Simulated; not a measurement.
# C (Fd-3m): B_C-B_C, q = 0, part 2 of 2

How does the lattice of C (Fd-3m) respond to B_C-B_C at charge 0, and which states lie at the filling edge? The model is a cell of 64 host atoms with 2 B put on sites of the host.

Plane-wave PAW DFT, r2SCAN; relaxation and single points of a defect supercell.

So far: Set-up; Relaxing the atoms, r2SCAN.

## 3. Levels and charges at this geometry

Level of this step: plane-wave PAW DFT, r2SCAN; single point of a neutral defect supercell on the structure relaxed with r2SCAN.

The relaxed structure is kept and the sampling changed to a 2×2×2 shifted mesh. This run also reports how far each state near the gap is spread.

The sampling is now a 2×2×2 shifted mesh.

File q0.point/input.yaml:

```yaml
crystal:
  checkpoint: "../q0.relax_smeared.run"
  host: checkpoint
basis:
  ecutwfc: 500
  xc_grid: 2
hamiltonian:
  xc: r2scan
kpoints:
  mp_grid: { grid: [2, 2, 2], shift: [0.5, 0.5, 0.5] }
scf:
  occupations: { method: fermi_dirac, width: 0.01 }
  max_iter: 60
output:
  forces: true
  eigenvalues: true
  charged_corrections:
    epsilon: 5.88
    static_epsilon: 5.88
    defect_position: [0.4375, 0.4375, 0.5625]
  eigenstates: { localisation: true }
  populations: true
  band_densities: [{ bands: [v1, v1] }, { bands: [c1, c1] }]
  write_density: true
  write_potential: true
  volumetric_format: npy
  elf: true
checkpoint:
  read: "../q0.relax_smeared.run"
  write: "../q0.point.run"
  compress: false
  write_wavefunctions: false
  write_every: 100000
```

Launch:

```sh
$ dft run input.yaml --threads 4 --pin off --max-ram 9420MiB --backend cpu --events-out ev --progress --plain --runs-dir out
```

Numbers of over 12 decimals in the logs are rounded to 6 here.

What it wrote:

```text
[...]
Warning: the atoms were moved onto the symmetric positions of the space group found under crystal.symmetry.tolerance 1.0e-5 (fractional; [...]
Warning: checkpoint.read: the run can stay near the saved state's solution: 60 site(s) moved relative to the saved geometry (max |Δs| = 7.271e-6 fractional); [...]
crystal.checkpoint: the structure is that of <dir>, a `relax` run, at its step 8: its result, under r2scan at a charge of 0 e; 64 atoms read, 0 with a starting moment; crystal.structure_sha256 for this input is
[...]
Crystal: 64 atoms, lattice volume = 360.997 Å³
Basis set: ecut = 500 eV, 9093 PW (Γ), exchange–correlation on 108×108×108 points (8 copies of the dense FFT grid, shifted against one another)
Bands: 191, of which v1, the nominal top of the filled ones, is band 127 counted from 1 (126 counted from 0)
Symmetry: 12 space group operations
[...]
k-points: 2 of 8
[...]
SCF iter   7: F=-15907.303234 eV  HF=-15907.303234 eV  |F-HF|=2.89e-10  |Δ(HF+E_count)|=   1.51e-8  Δρ=1.20e-6  dr2=3.56e-9  dr2_τ=5.87e-10  ethr=3.94e-11  ⟨swp⟩=11.5  Hψ=2232  notcnv=0
SCF 1 converged in 7 iterations: F = -15907.303234 eV  dr2 = 3.56e-9
[...]
SCF converged after 7 iterations
Free energy (F): -15907.303234 eV
[...]
Internal energy: -15907.303234 eV  (E = F + TS)
E sigma→0 (E₀):  -15907.303234 eV
Fermi energy:    13.157586 eV
[...]
--- Forces (eV/Å), atoms counted from 1 ---
  atom   1  C     -0.11436897    -0.11436897     0.11436897
  atom   2  C     -0.13044691    -0.11997549     0.14587748
  [... 3 atoms left out ...]
  atom   6  C      0.07576105     0.11021052    -0.11836901
  [... 5 atoms left out ...]
  atom  12  C      0.00140240     0.00140240    -0.11508711
  [... 3 atoms left out ...]
  atom  16  B     -0.56777096    -0.56777096     0.56777096
  [... 6 atoms left out ...]
  atom  23  C     -0.11508711    -0.00140240     0.00140240
  [... 3 atoms left out ...]
  atom  27  C      0.00140240     0.11508711    -0.00140240
  [... 1 atom left out ...]
  atom  29  C      0.07576105     0.11836901    -0.11021052
  [... 8 atoms left out ...]
  atom  38  C     -0.00140240    -0.11508711     0.00140240
  [... 3 atoms left out ...]
  atom  42  C      0.11508711     0.00140240    -0.00140240
  [... 14 atoms left out ...]
  atom  57  B      0.56777096     0.56777096    -0.56777096
  [... 3 atoms left out ...]
  atom  61  C     -0.00140240    -0.00140240     0.11508711
  [... 3 atoms left out ...]
  max |Σ_I F_I| component: 5.27e-16 eV/Å
--- Band table (eV) ---
[...]
--- Löwdin populations: 64 sites ---
  site symbol       q [e]
     0      C      3.9834
     1      C      3.9835
  [... 3 atoms left out ...]
     5      C      3.9746
  [... 5 atoms left out ...]
    11      C      4.0754
  [... 3 atoms left out ...]
    15      B      2.8969
  [... 6 atoms left out ...]
    22      C      4.0754
  [... 3 atoms left out ...]
    26      C      4.0754
  [... 1 atom left out ...]
    28      C      3.9746
  [... 8 atoms left out ...]
    37      C      4.0754
  [... 3 atoms left out ...]
    41      C      4.0754
  [... 14 atoms left out ...]
    56      B      2.8969
  [... 3 atoms left out ...]
    60      C      4.0754
  [... 3 atoms left out ...]
  spilling = 0.003804 (of n_electrons = 254.000000)
--- Band densities, each state counted as filled ---
  window                                       electrons  max residual (eV)  cut levels
  bands: [v1, v1]                               2.000000             1.2e-9           1
  bands: [c1, c1]                               2.000000             2.4e-4           0
```

Elapsed: 19 s, on 4 threads of Arm Neoverse N1, shared host; peak memory 1.4 GiB.

Under r2SCAN at a 2×2×2 shifted mesh the largest force component on this structure is 0.57 eV/Å, so it isn't at rest in these settings.

States next to the filling edge at the first k-point, on the run's own zero (eigenstates.tsv). The participation number counts the atoms that a state is spread over, of 64; bands count from 0.

```csv
spin,band,energy (eV),occupation,participation,largest share on,share
both,121,11.170,2.00,51.5,C9,0.04
both,122,11.397,2.00,57.7,C23,0.02
both,123,11.543,2.00,37.2,C12,0.07
both,124,11.660,2.00,52.1,C6,0.03
both,125,12.376,2.00,50.7,B16,0.04
both,126,12.698,2.00,56.8,C23,0.03
both,127,14.229,0.00,10.9,B16,0.20
both,128,18.619,0.00,53.8,C4,0.02
both,129,18.640,0.00,57.9,C22,0.02
both,130,18.668,0.00,56.5,C1,0.03
both,131,18.792,0.00,62.3,B16,0.02
```

Under r2SCAN at the first k-point of a 2×2×2 shifted mesh, the highest filled state is spread over 57 of 64 atoms, and the lowest empty one, 1.53 eV above it, is spread over 11 of 64 atoms.

Valence electrons by atom (Löwdin), nearest atoms first, with the excess over far atoms of the same element, which can also hold differences between inequivalent host sites (the log counts sites from 0):

| atom | distance from the centre (Å) | electrons | excess |
| --- | --- | --- | --- |
| B16 | 0.94 | 2.897 | - |
| B57 | 0.94 | 2.897 | - |
| C12 | 1.96 | 4.075 | 0.093 |
| C27 | 1.96 | 4.075 | 0.093 |
| C23 | 1.96 | 4.075 | 0.093 |
| C42 | 1.96 | 4.075 | 0.093 |
| C38 | 1.97 | 4.075 | 0.093 |
| C61 | 1.97 | 4.075 | 0.093 |

Smooth density of the highest filled band in the bc plane at fractional x = 0.438, through the centre, with atoms of C within 0.45 Å of it.

Values in units of 1e-2 Å⁻³, 11 rows by 16 columns, each cell a mean:
```
2.0 2.2 0.9 0.2 0.1 0.0 0.1 0.4 1.4 1.6 0.9 0.3 0.1 0.1 0.1 0.5
0.5 0.8 0.3 0.2 0.2 0.1 0.0 0.1 0.4 1.0 0.6 0.1 0.2 0.2 0.0 0.1
0.1 0.1 0.1 0.5 2.8 2.2 0.7 0.2 0.1 0.1 0.1 0.4 1.2 0.9 0.2 0.0
0.0 0.0 0.1 0.8 3.3 3.7 1.4 0.3 0.1 0.1 0.1 0.4 1.2 1.6 1.0 0.2
0.3 0.2 0.0 0.1 0.5 0.8 0.2 0.0 0.3 0.4 0.1 0.0 0.2 0.5 0.3 0.1
1.4 1.1 0.4 0.1 0.1 0.1 0.1 0.5 2.1 2.7 1.1 0.1 0.0 0.1 0.1 0.4
0.9 1.6 1.1 0.3 0.1 0.1 0.1 0.5 2.2 4.3 2.2 0.2 0.1 0.1 0.1 0.2
0.2 0.4 0.2 0.1 0.6 0.4 0.1 0.0 0.3 0.5 0.2 0.1 0.3 0.3 0.1 0.0
0.1 0.1 0.1 0.6 1.6 1.4 0.6 0.1 0.0 0.1 0.1 0.3 1.7 2.0 0.8 0.2
0.1 0.1 0.1 0.2 0.6 1.3 0.7 0.2 0.1 0.1 0.0 0.1 0.8 1.6 0.7 0.2
0.7 0.7 0.2 0.0 0.1 0.2 0.1 0.2 0.8 0.5 0.1 0.0 0.1 0.2 0.2 0.1
```
Columns run along b (7.1 Å), rows up along c (7.1 Å). Atoms in or near the plane, at fractional coordinates: C at (0.12, 0.37), C at (0.38, 0.13), C at (0.12, 0.88), C at (0.87, 0.13), C at (0.63, 0.88), C at (0.87, 0.62), C at (0.00, 0.50), C at (0.50, 0.00).

Smooth density of the lowest empty band in the bc plane at fractional x = 0.438, through the centre, with atoms of C within 0.45 Å of it.

Ten steps, logarithmic in the rise over the least value, from '0' (0.00 Å⁻³) to '9' (0.41 Å⁻³), each cell a mean:
```
33111000000000000012
22244100000011100001
02565200000012110000
02565122100001210000
01342343000000121000
00002552332100000000
00013436775310000000
00012148997510000000
00000158998510000000
00000157998511100000
00000035675343100000
00000012332452010000
00210000003432432000
00121000012215652000
00112100000025652000
00001100000013422210
00000000000001113321
10000000100000012332
21000000000000001233
32100000010000000123
```
Columns run along b (7.1 Å), rows up along c (7.1 Å). Atoms in or near the plane, at fractional coordinates: C at (0.12, 0.37), C at (0.38, 0.13), C at (0.12, 0.88), C at (0.87, 0.13), C at (0.63, 0.88), C at (0.87, 0.62), C at (0.00, 0.50), C at (0.50, 0.00).

Valence density in the bc plane at fractional x = 0.438, through the centre, with atoms of C within 0.45 Å of it. It is the smooth field of the valence electrons, not physical close to the nuclei.

Ten even steps from '_' (0.2 e/Å³) to '@' (1.6 e/Å³), each cell a mean:
```
@@@@**--..______::++@@@@**--..______::++
**@@@@**--________::**@@@@**--..______::
::**%%%%**::________::**%%@@**--..______
..--**%%%%++--..______::++@@@@**--..____
____::++%%@@**--________::++%%%%**--..__
______::++@@@@++::________::++@@@@**--..
..______::**##++::..________::**@@@@**--
--..______::----::....________::**%%@@**
**--..______....::::....________--**@@@@
@@**--__________..::----::..____..::**@@
@@@@**--..______..::++##**--..______::++
**@@@@**--________..++@@@@**--________::
--**%%@@**::________::**@@%%++::..______
..--**@@@@**::______..--++%%%%**--..____
__..--**@@%%**::________::++%%%%**--..__
______::**@@@@**--..______::++@@@@**--..
______..::**@@@@**--..______::**@@@@**--
--..______::**%%@@**--..______::**%%@@**
**--..____..--**@@@@**--..____..--**@@@@
%%**--..____..::**@@@@**--..______::**@@
```
Columns run along b (7.1 Å), rows up along c (7.1 Å). Atoms in or near the plane, at fractional coordinates: C at (0.12, 0.37), C at (0.38, 0.13), C at (0.12, 0.88), C at (0.87, 0.13), C at (0.63, 0.88), C at (0.87, 0.62), C at (0.00, 0.50), C at (0.50, 0.00).

From the caveats of place-levels on the r2SCAN run of this state at a 2×2×2 shifted mesh, each cut to its opening words:

- charge 0: its alignment with the host at atomic sites is doubtful: the mean over the far sites moves by +0.0542 eV from their farther parts to their nearer, more than [...]

## 4. Outcome

| Property | Result |
| --- | --- |
| charge | 0 |
| total moment | none, the run has no spin polarisation |
| energy gained in the first finished relaxation of this state as set up | 4.75 eV, from the randomly displaced start |
| largest displacement from the ideal sites | 0.17 Å |
| atoms nearest to the centre | B 0.94, B 0.94, C 1.96, C 1.96, C 1.96, C 1.96, C 1.97, C 1.97 Å |
| highest filled state at the first k-point | spread over 57 of 64 atoms |
| lowest empty state at the first k-point | 1.53 eV above it, spread over 11 of 64 atoms |

At charge 0 the cell relaxes by 4.75 eV from its start (a figure that depends in part on that start) in its first finished relaxation; after the last one (r2SCAN) atoms stand up to 0.17 Å from the ideal sites; at the first k-point the highest filled state is spread over 57 of 64 atoms and the lowest empty one lies 1.53 eV above it. place-levels (r2SCAN) holds charge 0 at 0 μB, and puts (0/−1) at 0.74 eV above the valence top, with a gap of 4.36 eV. The energy fell by 4.751 eV from the randomly displaced start; against the sites as typed, B57 ends farthest off, by 0.17 Å, once the mean shift is taken out. What this leaves open: the images are only 7.1 Å apart; r2SCAN makes the gap too small and tends to spread out bound carriers; force components of up to 0.57 eV/Å remain in a run at the final settings.

[Logs are printed without paths, hosts, clocks, repeated set-up lines and the standing remarks that a program may print on its own settings, such as how far it seeks lower states.]

[Hosts, paths, dates, database ids (printed as entryN), source tags and the programs' standing remarks are cut or masked in the printed files.]

[A defect's name tells the site on which it was built; relaxed atoms can leave that site.]

[For some hosts the program warned that the k-mesh of the response run may be too coarse for force constants and the static dielectric constant; such warnings are not shown here.]
